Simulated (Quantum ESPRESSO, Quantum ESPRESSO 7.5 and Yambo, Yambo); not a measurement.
**CaF2 (Fluorite): Bethe-Salpeter spectra with Yambo**

Aim: the absorption spectrum of CaF2 (Fluorite) with electron-hole interaction, and what each part of the kernel does.

Program: Quantum ESPRESSO 7.5 and Yambo 5.3.0. Level of theory: PBE and many-body steps on it, plane waves. Results are calculated unless marked as measured.

This is a report of a sequence of runs, with most program output left out.

**1. The starting structure**

Symmetry: Fm-3m, No. 225, cubic system. Conventional cell: a = 5.462 Å, b = 5.462 Å, c = 5.462 Å, α = 90.00°, β = 90.00°, γ = 90.00°. Nearest to Ca lie 8 F at 2.37 Å. Nearest to F lie 4 Ca at 2.37 Å. Farther neighbours and most contacts between anions are not listed.

The cell and positions come from the Crystallography Open Database and are kept as given unless a step says otherwise.

**2. Empty states on the mesh, 6×6×6 mesh, 181 bands**

This step: Quantum ESPRESSO 7.5; DFT, PBE, plane waves, norm-conserving pseudopotentials.

The sums over transitions need many empty states on a uniform mesh; this step solves for them.

pw.in

```
&control
  calculation = 'nscf'
  prefix = 'x'
  outdir = 'o'
  pseudo_dir = 'pseudo'
/
&system
  ibrav = 0
  nat = 3
  ntyp = 2
  ecutwfc = 72.0
  nbnd = 181
  force_symmorphic = .true.
/
&electrons
  conv_thr = 1e-9
  electron_maxstep = 80
  diago_full_acc = .true.
  diago_thr_init = 5e-6
/
ATOMIC_SPECIES
  Ca 40.078 Ca.upf
  F 18.998 F.upf
CELL_PARAMETERS angstrom
  0.0000000000 2.7310000000 2.7310000000
  2.7310000000 0.0000000000 2.7310000000
  2.7310000000 2.7310000000 -0.0000000000
ATOMIC_POSITIONS crystal
  Ca 0.0000000000 0.0000000000 0.0000000000
  F 0.2500000000 0.2500000000 0.2500000000
  F 0.7500000000 0.7500000000 0.7500000000
K_POINTS automatic
  6 6 6 0 0 0
```

Started as:

```console
OMP_NUM_THREADS=1 mpirun -n 4 pw.x -nk 4 -in pw.in > pw.out
```

It took 18 s on 4 MPI ranks of Arm Neoverse V2, shared host; peak memory 0.37 GiB.

Numbers from this step:

```
gap                                                           : 7.332 eV
k of the valence top                                          : 0, -0.5, -0.5
k of the conduction bottom                                    : 0, 0, 0
least direct gap                                              : 7.585 eV
k points computed                                             : 16
lowest point of the top converged band, above the valence top : 141.6351 eV
```

On this mesh the gap is 7.332 eV.

The density comes from a self-consistent run that is not shown.

**3. Conversion and set-up**

This step: Yambo 5.3.0; conversion and set-up on PBE, plane waves, norm-conserving pseudopotentials.

The states are converted to the many-body program's format and the q mesh is built.

Started as:

```console
(cd o/x.save; p2y > p2y.log; mv SAVE ../..); yambo > setup.log
```

**4. Screening and self-energy, 6×6×6 mesh, 181 bands, screening to 210.9 eV**

G0W0 replaces the xc potential by the self-energy, built once from these orbitals. Only a window of levels is corrected, while the sums run over the empty bands that the input names.

This step: G0W0 on PBE, plane waves, norm-conserving pseudopotentials.

gw1.in

```
HF_and_locXC
gw0
dyson
ppa
em1d
rim_cut
RandQpts= 1000000
RandGvec= 1 RL
EXXRLvcs= 72 Ry
VXCRLvcs= 288 Ry
Chimod= "HARTREE"
% BndsRnXp
 1 | 181 |
%
NGsBlkXp= 15.5 Ry
% LongDrXp
 1 | 1 | 1 |
%
% GbndRnge
 1 | 181 |
%
DysSolver= "n"
ExtendOut
PPAPntXp= 27.21138 eV
% QPkrange
 13 | 13 | 11 | 14 |
 1 | 1 | 11 | 14 |
%
```

Started as:

```console
OMP_NUM_THREADS=1 mpirun -n 4 yambo -F gw1.in -J gw1 -C gw1 > gw1.log
```

Numbers from this step:

```yaml
g0w0_gap_on_the_points_computed: 10.35 eV
starting_gap_on_the_mesh: 7.332 eV
k_of_the_valence_top: 0, -0.5, -0.5
k_of_the_conduction_bottom: 0, 0, 0
least_direct_g0w0_gap_on_the_computed_points: 10.67 eV
```

The gap on the mesh goes from 7.33 eV to 10.35 eV, a correction of +3.02 eV.

The gap opens by 3.022 eV; the next steps shift the empty bands rigidly by 3.089 eV, the correction at the start's least direct gap.

**5. Excitons**

Light makes an electron and a hole together. The Bethe-Salpeter equation adds their screened attraction and their exchange, in a window of bands around the gap.

This step: Bethe-Salpeter equation on PBE with a scissors shift, plane waves, norm-conserving pseudopotentials.

bse3.in

```
optics
bss
bse
em1s
dipoles
rim_cut
RandQpts= 1000000
RandGvec= 1 RL
Chimod= "HARTREE"
BSKmod= "SEX"
BSEmod= "resonant"
BSSmod= "d"
BSENGexx= 30 Ry
BSENGBlk= 6 Ry
% BSEQptR
 1 | 1 |
%
% BSEBands
 8 | 17 |
%
% BEnRange
 0 | 16 | eV
%
% BDmRange
 0.1 | 0.1 | eV
%
BEnSteps= 161
% BLongDir
 1 | 0 | 0 |
%
% BndsRnXs
 1 | 90 |
%
NGsBlkXs= 6 Ry
% LongDrXs
 1 | 1 | 1 |
%
% KfnQP_E
 3.089 | 1.0 | 1.0 |
%
WRbsWF
```

Started as:

```console
OMP_NUM_THREADS=1 mpirun -n 4 yambo -F bse3.in -J bse3 -C bse3 > bse3.log
```

Numbers from this step:

| Property | Result |
| --- | --- |
| transitions in the window | 5400 |
| direct gap of the transition levels | 10.67 eV |
| lowest state | 9.414 eV |
| first strong exciton (over a fiftieth of the strongest listed) | 9.502 eV |
| binding of the lowest state below the direct gap | 1.260 eV |
| Coulomb term of one mesh cell | 0.9010 eV |

The binding is 1.4 times the screened Coulomb term of one mesh cell (0.90 eV), so it is not shown settled.

The lowest state lies at 9.414 eV, 1.260 eV under the direct gap.

Lines within 3 meV are set at the lowest of them, and the highest group, which the list may cut short, is left out. Lines of the exciton spectrum (strongest = 100):

```tsv
position (eV)	lines merged	strength, relative
9.414	2	0.0
9.465	3	0.0
9.501	3	90
9.577	1	0.0
9.581	2	0.0
10.018	1	0.0
10.098	3	0.0
10.117	3	14
10.204	3	100
10.256	2	0.0
```

The ε₂ has structure finer than the step of the table below, so its rows give means over 0.5 eV, whole bins alone (the curve runs from 0 to 16 eV). Peaks (eV: height): BSE 9.50: 6.53, 10.20: 7.99, 10.70: 4.35, 11.60: 2.87; no electron-hole interaction 11.50: 1.31, 13.00: 5.06, 13.50: 4.40.

Field along x; broadening 0.1 eV; transition window only. Limits: finite bands, cutoff and mesh; exciton not shown settled in the k mesh. The ε₂ by photon energy; means over each step:

```tsv
photon energy (eV)	BSE	no electron-hole interaction
0.5	0.00321	0.00194
1.0	0.00355	0.00210
1.5	0.00396	0.00228
2.0	0.00443	0.00249
2.5	0.00501	0.00272
3.0	0.00570	0.00299
3.5	0.00655	0.00329
4.0	0.00761	0.00366
4.5	0.00896	0.00408
5.0	0.0107	0.00459
5.5	0.0131	0.00519
6.0	0.0163	0.00593
6.5	0.0210	0.00684
7.0	0.0281	0.00799
7.5	0.0401	0.00947
8.0	0.0632	0.0114
8.5	0.121	0.0141
9.0	0.433	0.0180
9.5	3.23	0.0241
10.0	3.34	0.0362
10.5	3.76	0.109
11.0	2.95	0.161
11.5	2.43	0.799
12.0	1.46	0.529
12.5	1.15	1.44
13.0	0.734	3.98
13.5	0.478	4.07
14.0	0.191	3.46
14.5	0.0945	2.49
15.0	0.0524	1.67
15.5	0.0254	1.24
```

The program warns that the window of bands cuts a degenerate level, which breaks the symmetry of states and spectrum.

**6. Triplet (no exchange term)**

bse4.in, as its differences from bse3.in of step 5:

```diff
@@ -12,3 +12,3 @@
 BSSmod= "d"
-BSENGexx= 30 Ry
+BSENGexx= 1 RL
 BSENGBlk= 6 Ry
@@ -18,6 +18,6 @@
 % BSEBands
- 8 | 17 |
+ 10 | 15 |
 %
 % BEnRange
- 0 | 16 | eV
+ 0 | 14 | eV
 %
@@ -26,3 +26,3 @@
 %
-BEnSteps= 161
+BEnSteps= 141
 % BLongDir
```

Started as:

```console
OMP_NUM_THREADS=1 mpirun -n 4 yambo -F bse4.in -J bse4,bse3_W -C bse4 > bse4.log
```

The lowest triplet lies at 9.383 eV; without spin-orbit coupling triplets are dark, so no spectrum is read.

**7. Beyond Tamm-Dancoff**

bse5.in, as its differences from bse4.in of step 6:

```diff
@@ -10,5 +10,5 @@
 BSKmod= "SEX"
-BSEmod= "resonant"
+BSEmod= "coupling"
 BSSmod= "d"
-BSENGexx= 1 RL
+BSENGexx= 30 Ry
 BSENGBlk= 6 Ry
```

Started as:

```console
OMP_NUM_THREADS=1 mpirun -n 4 yambo -F bse5.in -J bse5,bse3_W -C bse5 > bse5.log
```

Numbers from this step:

- transitions in the window: 1944
- direct gap of the transition levels: 10.67 eV
- lowest state: 9.484 eV
- first strong exciton (over a fiftieth of the strongest listed): 9.584 eV
- binding of the lowest state below the direct gap: 1.190 eV
- Coulomb term of one mesh cell: 0.9010 eV

The binding is 1.3 times the screened Coulomb term of one mesh cell (0.90 eV), so it is not shown settled.

The lowest state lies at 9.484 eV, 1.190 eV under the direct gap.

**8. Finite momentum (q 2)**

bse6.in, as its differences from bse5.in of step 7:

```diff
@@ -10,3 +10,3 @@
 BSKmod= "SEX"
-BSEmod= "coupling"
+BSEmod= "resonant"
 BSSmod= "d"
@@ -15,3 +15,3 @@
 % BSEQptR
- 1 | 1 |
+ 2 | 2 |
 %
```

Started as:

```console
OMP_NUM_THREADS=1 mpirun -n 4 yambo -F bse6.in -J bse6,bse3_W -C bse6 > bse6.log
```

Numbers from this step:

```
transitions in the window                                      : 1944
lowest state                                                   : 9.548 eV
first strong exciton (over a fiftieth of the strongest listed) : 9.729 eV
```

The lowest state lies at 9.548 eV.

The ε₂ has structure finer than the step of the table below, so its rows give means over 0.5 eV, whole bins alone (the curve runs from 0 to 14 eV). Peaks (eV: height): BSE 9.80: 2.85, 10.40: 2.28, 10.80: 2.38, 11.30: 2.04; no electron-hole interaction 12.90: 2.76.

Longitudinal response along q; broadening 0.1 eV; transition window only; momentum transfer q number 2. Limits: finite bands, cutoff and mesh; exciton not shown settled in the k mesh. The ε₂ by photon energy; means over each step:

```tsv
photon energy (eV)	BSE	no electron-hole interaction
0.5	0.00128	8.7e-4
1.0	0.00141	9.4e-4
1.5	0.00157	0.00103
2.0	0.00176	0.00113
2.5	0.00199	0.00124
3.0	0.00226	0.00137
3.5	0.00259	0.00152
4.0	0.00300	0.00170
4.5	0.00352	0.00191
5.0	0.00419	0.00217
5.5	0.00508	0.00248
6.0	0.00629	0.00286
6.5	0.00801	0.00334
7.0	0.0106	0.00396
7.5	0.0148	0.00477
8.0	0.0223	0.00588
8.5	0.0386	0.00743
9.0	0.0930	0.00976
9.5	0.923	0.0135
10.0	1.25	0.0208
10.5	1.63	0.0430
11.0	1.78	0.212
11.5	1.16	0.497
12.0	0.540	0.677
12.5	0.471	1.30
13.0	0.200	2.40
13.5	0.0649	2.04
```

**9. Finite momentum (q 3)**

bse7.in, as its differences from bse6.in of step 8:

```diff
@@ -15,3 +15,3 @@
 % BSEQptR
- 2 | 2 |
+ 3 | 3 |
 %
```

Started as:

```console
OMP_NUM_THREADS=1 mpirun -n 4 yambo -F bse7.in -J bse7,bse3_W -C bse7 > bse7.log
```

This step gave:

| Property | Result |
| --- | --- |
| transitions in the window | 1944 |
| lowest state | 9.660 eV |
| first strong exciton (over a fiftieth of the strongest listed) | 9.818 eV |

The lowest state lies at 9.660 eV.

**10. RPA with local fields (no direct term)**

bse8.in

```
optics
bss
bse
em1s
dipoles
rim_cut
RandQpts= 1000000
RandGvec= 1 RL
Chimod= "HARTREE"
BSKmod= "HARTREE"
BSEmod= "resonant"
BSSmod= "h"
BSENGexx= 30 Ry
BSENGBlk= 6 Ry
% BSEQptR
 1 | 1 |
%
% BSEBands
 8 | 17 |
%
% BEnRange
 0 | 16 | eV
%
% BDmRange
 0.1 | 0.1 | eV
%
BEnSteps= 161
% BLongDir
 1 | 0 | 0 |
%
% BndsRnXs
 1 | 90 |
%
NGsBlkXs= 6 Ry
% LongDrXs
 1 | 1 | 1 |
%
% KfnQP_E
 3.089 | 1.0 | 1.0 |
%
BSHayTrs= -0.02
```

Started as:

```console
OMP_NUM_THREADS=1 mpirun -n 4 yambo -F bse8.in -J bse8,bse3_W -C bse8 > bse8.log
```

This step gave:

* transitions in the window: 5400
* direct gap of the transition levels: 10.67 eV

The ε₂ has structure finer than the step of the table below, so its rows give means over 0.5 eV, whole bins alone (the curve runs from 0 to 16 eV). Peaks (eV: height): BSE 11.50: 1.00, 13.10: 4.53, 13.50: 4.51; no electron-hole interaction 11.50: 1.31, 13.00: 5.06, 13.50: 4.40.

Field along x; broadening 0.1 eV; transition window only. Limits: finite bands, cutoff and mesh. The ε₂ by photon energy; means over each step:

```tsv
photon energy (eV)	BSE	no electron-hole interaction
0.5	0.00189	0.00194
1.0	0.00204	0.00210
1.5	0.00221	0.00228
2.0	0.00241	0.00249
2.5	0.00263	0.00272
3.0	0.00288	0.00299
3.5	0.00318	0.00329
4.0	0.00352	0.00366
4.5	0.00392	0.00408
5.0	0.00439	0.00459
5.5	0.00496	0.00519
6.0	0.00564	0.00593
6.5	0.00649	0.00684
7.0	0.00754	0.00799
7.5	0.00889	0.00947
8.0	0.0107	0.0114
8.5	0.0131	0.0141
9.0	0.0165	0.0180
9.5	0.0218	0.0241
10.0	0.0319	0.0362
10.5	0.0912	0.109
11.0	0.128	0.161
11.5	0.633	0.799
12.0	0.418	0.529
12.5	1.07	1.44
13.0	3.15	3.98
13.5	4.16	4.07
14.0	3.69	3.46
14.5	2.72	2.49
15.0	2.01	1.67
15.5	1.69	1.24
```

The program warns that the window of bands cuts a degenerate level, which breaks the symmetry of states and spectrum.

**11. Bands beyond the database**

bse9.in

```
optics
bss
bse
em1s
dipoles
rim_cut
RandQpts= 1000000
RandGvec= 1 RL
Chimod= "HARTREE"
BSKmod= "SEX"
BSEmod= "resonant"
BSSmod= "d"
BSENGexx= 30 Ry
BSENGBlk= 6 Ry
% BSEQptR
 1 | 1 |
%
% BSEBands
 12 | 201 |
%
% BEnRange
 0 | 14 | eV
%
% BDmRange
 0.1 | 0.1 | eV
%
BEnSteps= 141
% BLongDir
 1 | 0 | 0 |
%
% BndsRnXs
 1 | 90 |
%
NGsBlkXs= 6 Ry
% LongDrXs
 1 | 1 | 1 |
%
% KfnQP_E
 3.089 | 1.0 | 1.0 |
%
WRbsWF
```

Started as:

```console
OMP_NUM_THREADS=1 mpirun -n 4 yambo -F bse9.in -J bse9,bse3_W -C bse9 > bse9.log
```

The run stopped with an error.

The program's words: [ERROR] STOP signal received while in[08.01.03] Loading Dipoles @q1 [ERROR] [DIP] Header not correct or missing while reading dipoles

The fault put into this input: bands beyond the database.

**12. Empty states on the mesh, 8×8×8 mesh, 54 bands**

This step: Quantum ESPRESSO 7.5; DFT, PBE, plane waves, norm-conserving pseudopotentials.

pw.in: that of step 2 with these lines changed.

```diff
@@ -11,3 +11,3 @@
   ecutwfc = 72.0
-  nbnd = 181
+  nbnd = 54
   force_symmorphic = .true.
@@ -32,2 +32,2 @@
 K_POINTS automatic
-  6 6 6 0 0 0
+  8 8 8 0 0 0
```

Started as:

```console
OMP_NUM_THREADS=1 mpirun -n 4 pw.x -nk 4 -in pw.in > pw.out
```

Run time: 7.3 s. Hardware: 4 MPI ranks; peak memory 0.22 GiB.

This step gave:

```yaml
gap: 7.332 eV
k_of_the_valence_top: 0, -0.5, -0.5
k_of_the_conduction_bottom: 0, 0, 0
least_direct_gap: 7.585 eV
k_points_computed: 29
lowest_point_of_the_top_converged_band_above_the_valence_top: 51.8278 eV
```

On this mesh the gap is 7.332 eV.

**13. Conversion and set-up**

This step: Yambo 5.3.0; conversion and set-up on PBE, plane waves, norm-conserving pseudopotentials.

Started as:

```console
(cd o/x.save; p2y > p2y.log; mv SAVE ../..); yambo > setup.log
```

**14. k mesh (8×8×8)**

This step: Bethe-Salpeter equation on PBE with a scissors shift, plane waves, norm-conserving pseudopotentials.

bse11.in

```
optics
bss
bse
em1s
dipoles
rim_cut
RandQpts= 1000000
RandGvec= 1 RL
Chimod= "HARTREE"
BSKmod= "SEX"
BSEmod= "resonant"
BSSmod= "h"
BSENGexx= 30 Ry
BSENGBlk= 4 Ry
% BSEQptR
 1 | 1 |
%
% BSEBands
 9 | 16 |
%
% BEnRange
 0 | 15 | eV
%
% BDmRange
 0.1 | 0.1 | eV
%
BEnSteps= 151
% BLongDir
 1 | 0 | 0 |
%
% BndsRnXs
 1 | 54 |
%
NGsBlkXs= 4 Ry
% LongDrXs
 1 | 1 | 1 |
%
% KfnQP_E
 3.089 | 1.0 | 1.0 |
%
BSHayTrs= -0.02
```

Started as:

```console
OMP_NUM_THREADS=1 mpirun -n 4 yambo -F bse11.in -J bse11 -C bse11 > bse11.log
```

This step gave:

* transitions in the window: 8192
* direct gap of the transition levels: 10.67 eV

The window of bands is narrower than in the first exciton run, so this row is not like for like with it.

The program warns that the window of bands cuts a degenerate level, which breaks the symmetry of states and spectrum.

**15. The runs together**

```tsv
run	mesh	transitions	broadening (eV)	direct gap (eV)	lowest state (eV)	binding (eV)	mesh cell's term (eV)	tallest peak (eV)	height
excitons	6×6×6	5400	0.1	10.674	9.414	1.260	0.901	10.20	7.99
triplet (no exchange term)	6×6×6	1944	0.1	10.674	9.383	1.291	0.901	-	-
beyond Tamm-Dancoff	6×6×6	1944	0.1	10.674	9.484	1.190	0.901	9.60	3.11
finite momentum (q 2)	6×6×6	1944	0.1	-	9.548	-	-	9.80	2.85
finite momentum (q 3)	6×6×6	1944	0.1	-	9.660	-	-	10.10	2.28
RPA with local fields (no direct term)	6×6×6	5400	0.1	10.674	-	-	-	13.10	4.53
k mesh (8×8×8)	8×8×8	8192	0.1	10.674	-	-	-	10.60	5.74
```

**16. What came out**

```yaml
excitons: lowest state 9.414 eV (not settled in the k mesh)
triplet_no_exchange_term: lowest state 9.383 eV (not settled in the k mesh)
beyond_tamm_dancoff: lowest state 9.484 eV (not settled in the k mesh)
finite_momentum_q_2: lowest state 9.548 eV (not settled in the k mesh)
finite_momentum_q_3: lowest state 9.660 eV (not settled in the k mesh)
rpa_with_local_fields_no_direct_term: tallest peak 13.1 eV
k_mesh_8x8x8: tallest peak 10.6 eV
```

In words: On the 6×6×6 mesh the lowest exciton lies at 9.414 eV, 1.260 eV below the direct gap; one cell of the mesh carries a screened Coulomb term of 0.90 eV, so this binding is not shown settled. That state is dark or weak; the first strong one lies at 9.502 eV. Bindings below are those of the lowest state. Triplet (no exchange term), against «excitons (6×6×6)»: the lowest state moves by −0.031 eV (keys changed: BSEBands, BSENGexx, BEnRange, BEnSteps and the band window). Triplets are dark. Beyond Tamm-Dancoff, against «excitons (6×6×6)»: the lowest state moves by +0.070 eV (keys changed: BSEBands, BSEmod, BEnRange, BEnSteps and the band window). Finite momentum (q 2), against «excitons (6×6×6)»: the lowest state moves by +0.134 eV (keys changed: BSEBands, BSEQptR, BEnRange, BEnSteps and the band window). Finite momentum (q 3), against «excitons (6×6×6)»: the lowest state moves by +0.246 eV (keys changed: BSEBands, BSEQptR, BEnRange, BEnSteps and the band window). RPA with local fields (no direct term), against «excitons (6×6×6)»: the tallest peak goes from 10.20 eV to 13.10 eV (keys changed: BSKmod, BSSmod and BSHayTrs). k mesh (8×8×8), against «excitons (6×6×6)»: the tallest peak goes from 10.20 eV to 10.60 eV (keys changed: BndsRnXs, NGsBlkXs, BSEBands, BSENGBlk, BSSmod, BEnRange, BEnSteps, BSHayTrs, the mesh and the band window). A rigid shift treats all transitions alike. In the G0W0 table the openings from the upper filled bands to the empty bands at the same k run from +3.09 to +5.19 eV (median +4.77), where the shift is +3.09 eV, so peaks stand off by such differences. Lines within a few meV of each other can be one level split by numerical noise, or distinct levels. Screening is static and electronic alone, and only transitions inside the band window count.

[Paths, hosts, dates, memory and timing lines, banners, echoed tables and standing remarks are left out of the program output.]

[Logs are printed without paths, hosts, clocks, repeated set-up lines and the standing remarks that a program may print on its own settings, such as how far it seeks lower states.]

[Runs of the session that timed out or met a known fault of the program may be left out.]

[Hosts, paths, dates, database ids (printed as entryN), source tags and the programs' standing remarks are cut or masked in the printed files.]
